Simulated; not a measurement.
# Charge state −1 of C_O in SiO2 (P3_121)

How does the lattice of SiO2 (P3_121) respond to C_O at charge −1, and which states lie at the filling edge? The model is a cell of 72 host atoms with 1 O taken out and 1 C put in.

Calculated with an electronic-structure code; plane-wave PAW DFT, r2SCAN; relaxation and single points of a defect supercell at fixed charge in a uniform background.

### 1. The starting structure

The cell holds 72 atoms: 24 Si, 47 O and 1 C. Its edges and angles: a = 9.842 Å, b = 9.842 Å, c = 10.833 Å, α = 90.0°, β = 90.0°, γ = 120.0°. It derives from SiO2 (space group P3_121). Nearest the centre at fractional (0.293, 0.428, 0.559): C14 at 0.00 Å, Si10 at 1.61 Å, Si30 at 1.62 Å, O16 at 2.62 Å, O34 at 2.62 Å, O9 at 2.62 Å, O35 at 2.64 Å, O4 at 2.65 Å. The cell carries charge −1.

Structure file:

```xyz
72
Lattice="9.8422 0.0000 0.0000 -4.9211 8.5236 0.0000 0.0000 0.0000 10.8331" Properties=species:S:1:pos:R:3 pbc="T T T"
Si    1.3066    2.2631    0.0000
Si   -1.1539    1.9987    3.6110
Si    2.3079    0.0000    1.8055
O     0.3072    1.7610    4.2497
O     0.7818    3.6474    0.6387
O    -1.0891    3.1152    2.4442
O     1.3715    1.1466    1.1668
O     3.2424    0.6144    2.9723
O     2.7678    2.5008    4.7778
Si    1.3066    2.2631    5.4165
Si   -1.1539    1.9987    9.0276
Si    2.3079    0.0000    7.2220
O     0.3072    1.7610    9.6663
C     0.7818    3.6474    6.0552
O    -1.0891    3.1152    7.8608
O     1.3715    1.1466    6.5833
O     3.2424    0.6144    8.3889
O     2.7678    2.5008   10.1944
Si   -1.1539    6.5249    0.0000
Si   -3.6145    6.2605    3.6110
Si   -0.1527    4.2618    1.8055
O    -2.1533    6.0228    4.2497
O    -1.6787    7.9092    0.6387
O    -3.5496    7.3770    2.4442
O    -1.0891    5.4084    1.1668
O     0.7818    4.8762    2.9723
O     0.3072    6.7626    4.7778
Si   -1.1539    6.5249    5.4165
Si   -3.6145    6.2605    9.0276
Si   -0.1527    4.2618    7.2220
O    -2.1533    6.0228    9.6663
O    -1.6787    7.9092    6.0552
O    -3.5496    7.3770    7.8608
O    -1.0891    5.4084    6.5833
O     0.7818    4.8762    8.3889
O     0.3072    6.7626   10.1944
Si    6.2277    2.2631    0.0000
Si    3.7672    1.9987    3.6110
Si    7.2290    0.0000    1.8055
O     5.2283    1.7610    4.2497
O     5.7029    3.6474    0.6387
O     3.8320    3.1152    2.4442
O     6.2926    1.1466    1.1668
O     8.1635    0.6144    2.9723
O     7.6889    2.5008    4.7778
Si    6.2277    2.2631    5.4165
Si    3.7672    1.9987    9.0276
Si    7.2290    0.0000    7.2220
O     5.2283    1.7610    9.6663
O     5.7029    3.6474    6.0552
O     3.8320    3.1152    7.8608
O     6.2926    1.1466    6.5833
O     8.1635    0.6144    8.3889
O     7.6889    2.5008   10.1944
Si    3.7672    6.5249    0.0000
Si    1.3066    6.2605    3.6110
Si    4.7684    4.2618    1.8055
O     2.7678    6.0228    4.2497
O     3.2424    7.9092    0.6387
O     1.3715    7.3770    2.4442
O     3.8320    5.4084    1.1668
O     5.7029    4.8762    2.9723
O     5.2283    6.7626    4.7778
Si    3.7672    6.5249    5.4165
Si    1.3066    6.2605    9.0276
Si    4.7684    4.2618    7.2220
O     2.7678    6.0228    9.6663
O     3.2424    7.9092    6.0552
O     1.3715    7.3770    7.8608
O     3.8320    5.4084    6.5833
O     5.7029    4.8762    8.3889
O     5.2283    6.7626   10.1944
```

The host's dielectric constants go in as inputs: (2.49, 2.49, 2.52) for the electrons alone, (4.64, 4.64, 4.86) with the ions, computed on the host (DFPT, PBEsol, on the r2SCAN cell), and a cell off the functional's own equilibrium shifts the ionic part.

The cell's shortest repeat is 9.8 Å.

The run is spin-polarised, with the moment locked to 1 μB.

### 2. Relaxation, r2SCAN

Each atom starts 0.05 Å or so off its site in a random direction. Forces are taken at one point at (¼, ¼, ¼). The cell holds 1 electron more than the neutral one, with a uniform background that keeps it neutral on the whole. The electron count is odd, so at least one spin is unpaired; this run locks the moment at 1 μB.

The input, qm1_M1.relax/input.yaml:

```yaml
crystal:
  lattice:
    - [4.92110207, 0.0, 0.0]
    - [-2.46055103, 4.2617994, 0.0]
    - [0.0, 0.0, 5.41653476]
  atoms:
    - { symbol: Si, position: [0.53102872, 0.53102872, 0.0] }
    - { symbol: Si, position: [0.0, 0.46897128, 0.66666667] }
    - { symbol: Si, position: [0.46897128, 0.0, 0.33333333] }
    - { symbol: O, position: [0.26903805, 0.413213, 0.78458424] }
    - { symbol: O, position: [0.586787, 0.85582505, 0.11791757] }
    - { symbol: O, position: [0.14417495, 0.73096195, 0.4512509] }
    - { symbol: O, position: [0.413213, 0.26903805, 0.21541576] }
    - { symbol: O, position: [0.73096195, 0.14417495, 0.5487491] }
    - { symbol: O, position: [0.85582505, 0.586787, 0.88208243] }
  supercell: [2, 2, 2]
  defects: [{ substitution: { at: 13, symbol: C } }]
total_charge: -1
basis:
  ecutwfc: 500
  xc_grid: 2
hamiltonian:
  xc: r2scan
  pseudopotentials: { kind: paw, paw: { folder: soft_1 } }
kpoints:
  mp_grid: { grid: [1, 1, 1], shift: [0.25, 0.25, 0.25] }
magnetization:
  spin_polarized: true
  initial_magnetization: 1
  spin_locking: { lock_magnetization: hard }
scf:
  occupations: { method: fixed }
  max_iter: 100
output:
  forces: true
  charged_corrections: { epsilon: [2.49, 2.49, 2.52], static_epsilon: [4.64, 4.64, 4.86] }
relax:
  f_tol: 0.02
  max_steps: 80
  random_displacement: { amplitude: 0.05, seed: 3747 }
checkpoint:
  write: "../qm1_M1.relax.run"
  compress: false
  write_wavefunctions: true
  write_every: 100000
```

Command:

```
$ dft run input.yaml --threads 4 --pin off --max-ram 15073MiB --backend cpu --events-out ev --progress --plain --runs-dir out
```

Numbers of over 12 decimals in the logs are rounded to 6 here.

Output:

```text
[... repeated set-up lines and file paths are left out, and long positions are rounded to six places ...]
Warning: This run holds its total moment fixed (magnetization.spin_locking.lock_magnetization: hard) and mixes its density by anderson or broyden (scf.mixing.algorithm, typed or taken by auto). [...]
Engine: dft, aarch64-unknown-linux-gnu
Pseudopotentials: kind: paw
Pseudopotential: Si, paw, valence charge 4, recommended cutoff 500 eV (meta_gga), soft_1/Si.paw
Pseudopotential: O, paw, valence charge 6, recommended cutoff 500 eV (meta_gga), soft_1/O.paw
Pseudopotential: C, paw, valence charge 4, recommended cutoff 500 eV (meta_gga), soft_1/C.paw
Functional definition: r2SCAN
  parameter k0 = 0.174
  parameter k1 = 0.065
  parameter a1 = 4.9479
  exchange = r2scan_x(k0 = k0, k1 = k1, a1 = a1)
  correlation = r2scan_c
Crystal: 72 atoms, lattice volume = 908.797 Å³
Basis set: ecut = 500 eV, 23025 PW (Γ), exchange–correlation on 144×144×160 points (8 copies of the dense FFT grid, shifted against one another)
Bands: 264, of which v1, the nominal top of the filled ones, is band 192 counted from 1 (191 counted from 0)
Symmetry: 1 space group operations
k-points: 1
Non-local potential: Si, projectors of the file, l = 0: 2, l = 1: 2, l = 2: 1
Non-local potential: O, projectors of the file, l = 0: 2, l = 1: 2, l = 2: 1
Non-local potential: C, projectors of the file, l = 0: 2, l = 1: 2, l = 2: 1
PAW form: soft (Blöchl's): semilocal exchange-correlation on the pseudo side does not see the compensation charge
PAW frozen core: Si, regenerated for the run's functional (the file was generated under x = pbe(κ = 0.804, μ = 0.219515), c = pbe(β = 0.066725))
PAW frozen core: O, regenerated for the run's functional (the file was generated under x = pbe(κ = 0.804, μ = 0.219515), c = pbe(β = 0.066725))
PAW frozen core: C, regenerated for the run's functional (the file was generated under x = pbe(κ = 0.804, μ = 0.219515), c = pbe(β = 0.066725))
PAW one-centre angular grid: Si, 302 points (default); XC on 160 Gauss nodes
PAW one-centre angular grid: O, 302 points (default); XC on 160 Gauss nodes
PAW one-centre angular grid: C, 302 points (default); XC on 219 of its mesh's 2255 points in the sphere
Initial density: superposition of atomic densities (chi_scale 0.1, normalization cell, long waves kept (reshape's long-wave potential 0.23 eV rms))
Starting moments: Σ|m| = 1 μB on 72 of 72 sites
Initial wavefunctions: pseudopotential atomic-orbital guess
Functional: x = r2scan, c = r2scan; τ floored in thin density (d = 2e-4 eV/Å³)
SCF iter   1: F=—  HF=-42419.305194 eV  |F-HF|=—  |Δ(HF+E_count)|=         —  Δρ=6.45e-2 (↑6.45e-2 ↓6.34e-2)  dr2=1.47e2  dr2_τ=4.18e0  dr2_m=2.12e-1  M=1.000 μB ∫|m|=1.034 μB  β_m=1.20  ethr=3.10e-3  ⟨swp⟩=7.0  Hψ=1750  notcnv=0  defer=138
preconditioner: auto → Resta (q_TF=auto, 2.362 Å⁻¹)  ε∞=2.6  [insulator: Δε(μ)=0.084 eV  Ē_g=19.044 eV  n_scr=212 (ndim 8)  ℏωp=24.1 eV  f_vac=0.003  ε∞_Penn≈2.6]
spin=Collinear: Resta preconditioning applied to the charge; magnetization (m = ρ↑ − ρ↓) channel mixes plain (no charge-response kernel on spin).
SCF iter   2: F=—  HF=-42391.581720 eV  |F-HF|=—  |Δ(HF+E_count)|=    2.77e1  Δρ=3.27e-2 (↑3.22e-2 ↓3.27e-2)  dr2=3.86e1  dr2_τ=4.15e-1  dr2_m=6.81e-2  M=1.000 μB ∫|m|=1.175 μB  β_m=1.20  ethr=3.10e-3  ⟨swp⟩=4.0  Hψ=1094  notcnv=0  defer=137  κ⁻¹=1.0e0(r=1)
SCF iter   3: F=—  HF=-42388.072221 eV  |F-HF|=—  |Δ(HF+E_count)|=    3.51e0  Δρ=1.63e-2 (↑1.63e-2 ↓1.63e-2)  dr2=5.25e0  dr2_τ=1.12e-1  dr2_m=5.41e-2  M=1.000 μB ∫|m|=1.277 μB  β_m=1.20  ethr=3.10e-3  ⟨swp⟩=3.5  Hψ=921  notcnv=0  defer=139  κ⁻¹=5.9e-2(r=2)
SCF iter   4: F=—  HF=-42388.627176 eV  |F-HF|=—  |Δ(HF+E_count)|=   5.55e-1  Δρ=1.05e-2 (↑1.03e-2 ↓1.05e-2)  dr2=1.72e0  dr2_τ=3.92e-2  dr2_m=4.12e-3  M=1.000 μB ∫|m|=1.145 μB  β_m=1.20  ethr=1.37e-3  ⟨swp⟩=2.5  Hψ=689  notcnv=0  defer=140  κ⁻¹=1.1e-2(r=3)
SCF iter   5: F=—  HF=-42388.862532 eV  |F-HF|=—  |Δ(HF+E_count)|=   2.35e-1  Δρ=2.66e-3 (↑2.54e-3 ↓2.66e-3)  dr2=1.61e-1  dr2_τ=3.13e-3  dr2_m=3.08e-3  M=1.000 μB ∫|m|=1.136 μB  β_m=1.20  ethr=4.50e-4  ⟨swp⟩=3.0  Hψ=838  notcnv=0  defer=141  κ⁻¹=1.8e-3(r=4)
SCF iter   6: F=—  HF=-42388.915448 eV  |F-HF|=—  |Δ(HF+E_count)|=   5.29e-2  Δρ=1.28e-3 (↑1.06e-3 ↓1.28e-3)  dr2=4.00e-2  dr2_τ=5.11e-4  dr2_m=5.19e-4  M=1.000 μB ∫|m|=1.100 μB  β_m=1.20  ethr=4.20e-5  ⟨swp⟩=2.5  Hψ=674  notcnv=0  defer=141  κ⁻¹=3.2e-4(r=5)
SCF iter   7: F=—  HF=-42388.925749 eV  |F-HF|=—  |Δ(HF+E_count)|=   1.03e-2  Δρ=7.58e-4 (↑6.20e-4 ↓7.58e-4)  dr2=1.25e-2  dr2_τ=1.34e-4  dr2_m=1.90e-4  M=1.000 μB ∫|m|=1.103 μB  β_m=1.20  ethr=1.05e-5  ⟨swp⟩=3.0  Hψ=678  notcnv=0  defer=141  κ⁻¹=5.5e-5(r=6)
SCF iter   8: F=—  HF=-42388.929848 eV  |F-HF|=—  |Δ(HF+E_count)|=   4.10e-3  Δρ=4.45e-4 (↑3.40e-4 ↓4.45e-4)  dr2=4.67e-3  dr2_τ=2.38e-5  dr2_m=4.79e-5  M=1.000 μB ∫|m|=1.101 μB  β_m=1.20  ethr=3.28e-6  ⟨swp⟩=2.5  Hψ=680  notcnv=0  defer=141  κ⁻¹=1.5e-5(r=7)
SCF iter   9: F=—  HF=-42388.931621 eV  |F-HF|=—  |Δ(HF+E_count)|=   1.77e-3  Δρ=2.25e-4 (↑1.69e-4 ↓2.25e-4)  dr2=1.31e-3  dr2_τ=4.77e-6  dr2_m=1.77e-5  M=1.000 μB ∫|m|=1.100 μB  β_m=1.20  ethr=1.22e-6  ⟨swp⟩=3.0  Hψ=830  notcnv=0  defer=141  κ⁻¹=3.2e-6(r=8)
SCF iter  10: F=—  HF=-42388.931652 eV  |F-HF|=—  |Δ(HF+E_count)|=   3.13e-5  Δρ=1.45e-4 (↑1.14e-4 ↓1.45e-4)  dr2=5.59e-4  dr2_τ=3.50e-6  dr2_m=4.97e-6  M=1.000 μB ∫|m|=1.099 μB  β_m=1.20  ethr=3.43e-7  ⟨swp⟩=3.0  Hψ=680  notcnv=0  defer=141  κ⁻¹=2.9e-6(r=8)
SCF iter  11: F=—  HF=-42388.931664 eV  |F-HF|=—  |Δ(HF+E_count)|=   1.15e-5  Δρ=5.84e-5 (↑5.40e-5 ↓5.84e-5)  dr2=9.86e-5  dr2_τ=1.17e-6  dr2_m=1.91e-6  M=1.000 μB ∫|m|=1.099 μB  β_m=1.20  ethr=1.46e-7  ⟨swp⟩=3.0  Hψ=831  notcnv=0  defer=141  κ⁻¹=1.1e-5(r=8)
SCF iter  12: F=—  HF=-42388.931685 eV  |F-HF|=—  |Δ(HF+E_count)|=   2.07e-5  Δρ=3.00e-5 (↑2.98e-5 ↓3.00e-5)  dr2=2.62e-5  dr2_τ=3.34e-7  dr2_m=1.92e-7  M=1.000 μB ∫|m|=1.099 μB  β_m=1.20  ethr=2.58e-8  ⟨swp⟩=3.0  Hψ=681  notcnv=0  defer=141  κ⁻¹=6.9e-6(r=8)
SCF iter  13: F=—  HF=-42388.931697 eV  |F-HF|=—  |Δ(HF+E_count)|=   1.22e-5  Δρ=1.27e-5 (↑1.27e-5 ↓1.19e-5)  dr2=3.36e-6  dr2_τ=7.76e-8  dr2_m=2.49e-7  M=1.000 μB ∫|m|=1.099 μB  β_m=1.20  ethr=2.61e-9  ⟨swp⟩=5.0  Hψ=1583  notcnv=0  κ⁻¹=2.5e-5(r=8)
SCF iter  14: F=-42388.931698 eV  HF=-42388.931698 eV  |F-HF|=1.72e-8  |Δ(HF+E_count)|=   8.27e-7  Δρ=5.76e-6 (↑5.25e-6 ↓5.76e-6)  dr2=6.14e-7  dr2_τ=1.54e-8  dr2_m=1.77e-8  M=1.000 μB ∫|m|=1.099 μB  ethr=8.76e-10  ⟨swp⟩=4.0  Hψ=1212  notcnv=0
SCF 1 converged in 14 iterations: F = -42388.931698 eV  dr2 = 6.14e-7
[...]
SCF iter   1: F=—  HF=-42394.056068 eV  |F-HF|=—  |Δ(HF+E_count)|=         —  Δρ=3.06e-4 (↑2.99e-4 ↓3.06e-4)  dr2=2.12e-3  dr2_τ=7.21e-3  dr2_m=3.54e-5  M=1.000 μB ∫|m|=1.106 μB  β_m=1.20  ethr=5.50e-6  ⟨swp⟩=5.0  Hψ=1054  notcnv=0  defer=141
SCF iter   2: F=—  HF=-42394.057912 eV  |F-HF|=—  |Δ(HF+E_count)|=   1.84e-3  Δρ=2.35e-4 (↑2.33e-4 ↓2.35e-4)  dr2=1.42e-3  dr2_τ=1.31e-5  dr2_m=4.24e-7  M=1.000 μB ∫|m|=1.105 μB  β_m=1.20  ethr=5.53e-7  ⟨swp⟩=2.0  Hψ=919  notcnv=0  defer=141  κ⁻¹=1.0e0(r=1)
SCF iter   3: F=—  HF=-42394.057607 eV  |F-HF|=—  |Δ(HF+E_count)|=   3.05e-4  Δρ=9.24e-5 (↑9.24e-5 ↓9.03e-5)  dr2=1.85e-4  dr2_τ=6.18e-6  dr2_m=4.57e-7  M=1.000 μB ∫|m|=1.105 μB  β_m=1.20  ethr=3.71e-7  ⟨swp⟩=3.0  Hψ=774  notcnv=0  defer=141  κ⁻¹=8.3e-2(r=2)
SCF iter   4: F=—  HF=-42394.057660 eV  |F-HF|=—  |Δ(HF+E_count)|=   5.35e-5  Δρ=3.89e-5 (↑3.89e-5 ↓3.84e-5)  dr2=2.07e-5  dr2_τ=4.88e-7  dr2_m=4.42e-8  M=1.000 μB ∫|m|=1.105 μB  β_m=1.20  ethr=4.84e-8  ⟨swp⟩=2.0  Hψ=731  notcnv=0  defer=136  κ⁻¹=5.6e-4(r=3)
SCF iter   5: F=—  HF=-42394.058392 eV  |F-HF|=—  |Δ(HF+E_count)|=   7.32e-4  Δρ=1.51e-5 (↑1.49e-5 ↓1.51e-5)  dr2=3.50e-6  dr2_τ=9.64e-8  dr2_m=3.47e-8  M=1.000 μB ∫|m|=1.105 μB  β_m=1.20  ethr=5.39e-9  ⟨swp⟩=2.0  Hψ=669  notcnv=0  defer=136  κ⁻¹=2.5e-4(r=4)
SCF iter   6: F=—  HF=-42394.058394 eV  |F-HF|=—  |Δ(HF+E_count)|=   1.68e-6  Δρ=3.58e-6 (↑3.53e-6 ↓3.58e-6)  dr2=2.75e-7  dr2_τ=6.54e-9  dr2_m=5.78e-9  M=1.000 μB ∫|m|=1.105 μB  β_m=1.20  ethr=9.13e-10  ⟨swp⟩=2.0  Hψ=676  notcnv=0  defer=136  κ⁻¹=3.0e-5(r=5)
SCF iter   7: F=-42394.058394 eV  HF=-42394.058394 eV  |F-HF|=1.18e-7  |Δ(HF+E_count)|=   2.27e-7  Δρ=2.10e-6 (↑2.10e-6 ↓2.10e-6)  dr2=9.38e-8  dr2_τ=2.56e-9  dr2_m=6.65e-10  M=1.000 μB ∫|m|=1.105 μB  ethr=2.61e-11  ⟨swp⟩=5.0  Hψ=1596  notcnv=0
SCF 7 converged in 7 iterations: F = -42394.058394 eV  dr2 = 9.38e-8
relax step   7: F+E_penalty+E_count = -42394.05839407 eV  Δ(F+E_penalty+E_count) = -4.067e-4 eV  max|allowed force component| = 6.427e-3 eV/Å  Δτ_max = 0.0088 Å  (7 SCF iters, accepted)
NSCF: frozen V_eff on 1 k-points
the band table was solved once a step of the walk had ended and its energy, with any forces and stress, was formed, with the checks that follow a solve (2940 applications of the Hamiltonian). They found nothing against the state; [...]
iter 1 solved again at ethr=2.45e-11 eV; its pass at ethr=3.10e-3 eV (dr2=9.39e-8 eV) is discarded
SCF iter   1: F=—  HF=-42394.058394 eV  |F-HF|=—  |Δ(HF+E_count)|=         —  Δρ=2.10e-6 (↑2.10e-6 ↓2.10e-6)  dr2=9.38e-8  dr2_τ=2.56e-9  dr2_m=6.64e-10  M=1.000 μB ∫|m|=1.105 μB  β_m=1.20  ethr=2.45e-11  ⟨swp⟩=1.0  Hψ=1468  notcnv=0
SCF iter   2: F=-42394.058394 eV  HF=-42394.058394 eV  |F-HF|=7.10e-8  |Δ(HF+E_count)|=   5.57e-8  Δρ=1.56e-6 (↑1.56e-6 ↓1.56e-6)  dr2=5.69e-8  dr2_τ=1.28e-9  dr2_m=2.69e-11  M=1.000 μB ∫|m|=1.105 μB  ethr=2.45e-11  ⟨swp⟩=3.0  Hψ=1200  notcnv=0
SCF 8 converged in 2 iterations: F = -42394.058394 eV  dr2 = 5.69e-8
NSCF: frozen V_eff on 1 k-points
the band table was solved once a step of the walk had ended and its energy, with any forces and stress, was formed, with the checks that follow a solve (1860 applications of the Hamiltonian). They found nothing against the state; [...]
SCF converged after 2 iterations
Stability not checked: this state was not tested for a lower state beside it, because the mixer in use, unlike msr1, does not test its closes by its own steps (another_mixer; see scf.mixing.algorithm and scf.lower_state_search)
Magnetization: 1.0000 μB (192.0000 up, 191.0000 down)
Absolute magnetization: 1.1068 μB (∫|ρ↑−ρ↓|, with the PAW one-centre terms)
Spin contamination: 0.0058 ħ² per cell (⟨S²⟩ above its minimum at these occupations)
Per-site moments (μB) at R_I (Å): [(2.1696397847662805e-6, 0.664292), (-0.000176911, 0.661670), (8.046428086349865e-6, 0.663807), [... 69 left out ...]
Free energy (F): -42394.058394 eV
Harris-Foulkes:  -42394.058394 eV  (|F-HF|=7.10e-8)
Internal energy: -42394.058394 eV  (E = F + TS)
E sigma→0 (E₀):  -42394.058394 eV
Fermi energy:    5.539233 (↑ 5.213268, ↓ 5.539233) eV
--- Per-component energies (eV) ---
  E_band       = -1898.484053
  E_kinetic    = 9327.658870
  E_local      = -23155.581815  (includes V_loc(G=0)·N_el)
  E_nonlocal   = 2966.525076
  E_hartree    = 8503.137693
  E_xc         = -4705.841203
  E_vxc        = -6195.927222  (∫ρ·V_xc dr)
  E_paw        = -20341.401769  (= ΣΔE_a)
  E_vpaw       = -2233.334039  (= ΣTr[D̂ρ^β])
  E_aug_tail   = 0.013334  (compensation charges beyond the density's cutoff)
  E_vtau       = 385.886070  (kinetic-family band-sum trace: ∫τ·v_τ [+ j·A + Jᵃ·Aᵃ] dr)
  E_ewald      = -14985.208180
  E_core_change = -3.360401  (= ΣΔE_core)
  E_smearing   = -0.000000  (= −TS)
  E_closure    = -0.000000  (closes the sum)
  E_deformation_potential = -11.876437  (in the stress; not in F)
  Σ components = -42394.058394   (vs F -42394.058394, Δ=0.00e0)
--- Forces (eV/Å), atoms counted from 1 ---
  atom   1  Si    -0.00128319     0.00039259    -0.00266016
  atom   2  Si    -0.00266295    -0.00047864    -0.00382133
  [... 1 atom left out ...]
  atom   4  O      0.00277194    -0.00157717     0.00113689
  [... 4 atoms left out ...]
  atom   9  O     -0.00303244     0.00070116     0.00291284
  atom  10  Si     0.00408985    -0.00640715     0.00189724
  [... 3 atoms left out ...]
  atom  14  C      0.00612424    -0.00410955    -0.00036814
  atom  15  O      0.00049045     0.00045622     0.00000015
  atom  16  O      0.00141866     0.00014681    -0.00153860
  [... 9 atoms left out ...]
  atom  26  O      0.00210170    -0.00056164     0.00195372
  [... 3 atoms left out ...]
  atom  30  Si    -0.00174985     0.00514249    -0.00112229
  [... 3 atoms left out ...]
  atom  34  O      0.00145869     0.00047262     0.00312393
  atom  35  O      0.00202982     0.00178344     0.00156525
  [... 37 atoms left out ...]
  max |Σ_I F_I| component: 1.98e-3 eV/Å
--- Charged-cell corrections in eV (Makov–Payne, q = -1.000 e, ε = [4.640, 4.640, 4.860]) ---
  F (periodic)     = -42394.058394  (uncorrected; the corrections below are reported, never added to it)
  E_corr1          = +0.447975  (monopole, q²α_M/2ε̄L, of the cell on which ε is isotropic)
  F Makov-Payne    = -42393.610420  (F + E_corr1; no measured alignment; for a localised charge, not one spread in a band: unchecked)
  no potential alignment in this run, which stands beside a crystal: run the host's input off dft write-host-input, and read the two finished runs by dft place-levels (neither reads a slab, a wire or a sheet, whose cell leaves a vacuum)
--- Band table (eV) ---
  k-point 0 ↑: bands = ["-18.2559", "-18.1270", "-18.0688", "-18.0336", [... 256 left out ...] "14.9203", "14.9470", "15.0185", "15.0520"]
  k-point 0 ↓: bands = ["-18.2551", "-18.1265", "-18.0682", "-18.0325", [... 256 left out ...] "14.9463", "14.9807", "15.0299", "15.0785"]
--- Relaxed structure (7 steps of the walk, 7 accepted, 0 SCFs on fresh bases) ---
  F+E_penalty+E_count = -42394.05839407 eV   max|allowed force component| = 6.427e-3 eV/Å
  atoms:
    - { symbol: Si, position: [0.264772, 0.266682, -0.001724] }
    - { symbol: Si, position: [0.007095, 0.232408, 0.333909] }
    [... 1 atom left out ...]
    - { symbol: O, position: [0.140566, 0.199923, 0.386540] }
    [... 4 atoms left out ...]
    - { symbol: O, position: [0.427704, 0.268795, 0.446712] }
    - { symbol: Si, position: [0.272940, 0.273113, 0.498866] }
    [... 3 atoms left out ...]
    - { symbol: C, position: [0.318237, 0.462780, 0.539997] }
    - { symbol: O, position: [0.068473, 0.376316, 0.729034] }
    - { symbol: O, position: [0.203083, 0.137275, 0.608359] }
    [... 9 atoms left out ...]
    - { symbol: O, position: [0.367775, 0.577336, 0.269445] }
    [... 3 atoms left out ...]
    - { symbol: Si, position: [0.235085, 0.508853, 0.664134] }
    [... 3 atoms left out ...]
    - { symbol: O, position: [0.199507, 0.649124, 0.620092] }
    - { symbol: O, position: [0.355906, 0.575820, 0.783378] }
    [... 37 atoms left out ...]
```

The job ended after 5 min (4 threads of Arm Neoverse V1, shared host; peak memory 3.6 GiB).

Step by step:

```
step  energy less that of the first step (eV)  largest force component (eV/Å)
   1                                   0.0000                          5.5805
   2                                  -3.0252                          3.2006
   3                                  -4.7568                          1.5019
   4                                  -5.0902                          0.6440
   5                                  -5.1228                          0.1676
   6                                  -5.1263                          0.0643
   7                                  -5.1267                          0.0064
```

The atoms that moved most (Å, from the sites as typed, ahead of the random displacement, the mean shift of all atoms taken out):

```
atom      dx      dy      dz  length
 C14   0.072   0.295  -0.205   0.366
  O9   0.118  -0.212   0.062   0.250
 O34  -0.143   0.122   0.135   0.231
 O35  -0.113   0.030   0.098   0.153
 O40   0.113  -0.021  -0.084   0.143
 O15  -0.090   0.090   0.038   0.133
  O8   0.090  -0.027  -0.089   0.130
  O4   0.092  -0.059  -0.062   0.125
```

The largest force component ends at 0.0064 eV/Å, within the tolerance of 0.02 eV/Å. The energy fell by 5.13 eV, counted from the randomly displaced start.

Neighbours of C14 at the end:

| atom | distance (Å) |
| --- | --- |
| Si10 | 1.746 |
| Si30 | 1.748 |
| O34 | 2.761 |
| O9 | 2.808 |
| O35 | 2.813 |
| O4 | 2.827 |
| O16 | 2.910 |
| O15 | 2.978 |

(Part 1 of 2 ends here.)

[Logs are printed without paths, hosts, clocks, repeated set-up lines and the standing remarks that a program may print on its own settings, such as how far it seeks lower states.]

[Hosts, paths, dates, database ids (printed as entryN), source tags and the programs' standing remarks are cut or masked in the printed files.]

[A defect's name tells the site on which it was built; relaxed atoms can leave that site.]

[For some hosts the program warned that the k-mesh of the response run may be too coarse for force constants and the static dielectric constant; such warnings are not shown here.]
